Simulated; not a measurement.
Wanted: a low index with the onset over 4 eV, as computed with an electronic-structure code, r2SCAN, independent particles, without spin-orbit coupling.

Q: Which candidate fits best?
A. GaN (P6_3mc)
B. SiO2 (P3_221)
C. RuS2 (Pa-3)
D. ZnO (P6_3mc)
E. CsSnI3 (Pm-3m)

A: B. SiO2: onset 8.01 eV, n(1550 nm) = 1.56, ε∞ 2.41/2.42; GaN: onset 2.40 eV, n(1550 nm) = 2.32, ε∞ 5.31/5.41; RuS2: onset 1.99 eV, n(1550 nm) = 3.89, ε∞ 14.56; ZnO: onset 1.26 eV, n(1550 nm) = 2.14, ε∞ 4.37/4.40; CsSnI3: onset 0.55 eV, n(1550 nm) = 3.05, ε∞ 8.57. Onset means α over 10⁴ cm⁻¹ along the first axis, or the direct gap if that lies higher, at a semilocal gap, which is as a rule too small; an indirect gap lets a real crystal absorb weakly lower down.

Measured cost of this study's runs, whether or not they are used above, on shared hosts:

| run | level | formula | atoms | k-mesh | cutoff | dense mesh | hardware | wall time |
| --- | --- | --- | --- | --- | --- | --- | --- | --- |
| SCF and bands | PBE | GaN | 4 | 8×8×5 | 420 eV | – | 4 threads of Arm Neoverse V2 | 1.6 s |
| SCF and optical response | r2SCAN | GaN | 4 | 8×8×5 | 500 eV | 12×12×6 | 4 threads of Arm Neoverse V2 | 45 s |
| SCF and bands | PBE | SiO2 | 9 | 5×5×4 | 420 eV | – | 4 threads of Intel Xeon Platinum 8488C (Sapphire Rapids) | 4.4 s |
| SCF and optical response | r2SCAN | SiO2 | 9 | 5×5×4 | 500 eV | 6×6×4 | 4 threads of Intel Xeon Platinum 8488C (Sapphire Rapids) | 46 s |
| SCF and bands | PBE | RuS2 | 12 | 4×4×4 | 420 eV | – | 4 threads of Arm Neoverse V1 | 9 s |
| SCF and optical response | r2SCAN | RuS2 | 12 | 4×4×4 | 500 eV | 4×4×4 | 4 threads of Arm Neoverse V1 | 1.7 min |
| SCF and bands | PBE | ZnO | 4 | 8×8×5 | 420 eV | – | 4 threads of Arm Neoverse V1 | 5.2 s |
| SCF and optical response | r2SCAN | ZnO | 4 | 8×8×5 | 500 eV | 9×9×5 | 4 threads of Arm Neoverse V1 | 53 s |
| SCF and bands | PBE | CsSnI3 | 5 | 4×4×4 | 420 eV | – | 4 threads of AMD EPYC 9R14 (Zen 4) | 4.8 s |
| SCF and optical response | r2SCAN | CsSnI3 | 5 | 4×4×4 | 500 eV | 4×4×4 | 4 threads of AMD EPYC 9R14 (Zen 4) | 50 s |
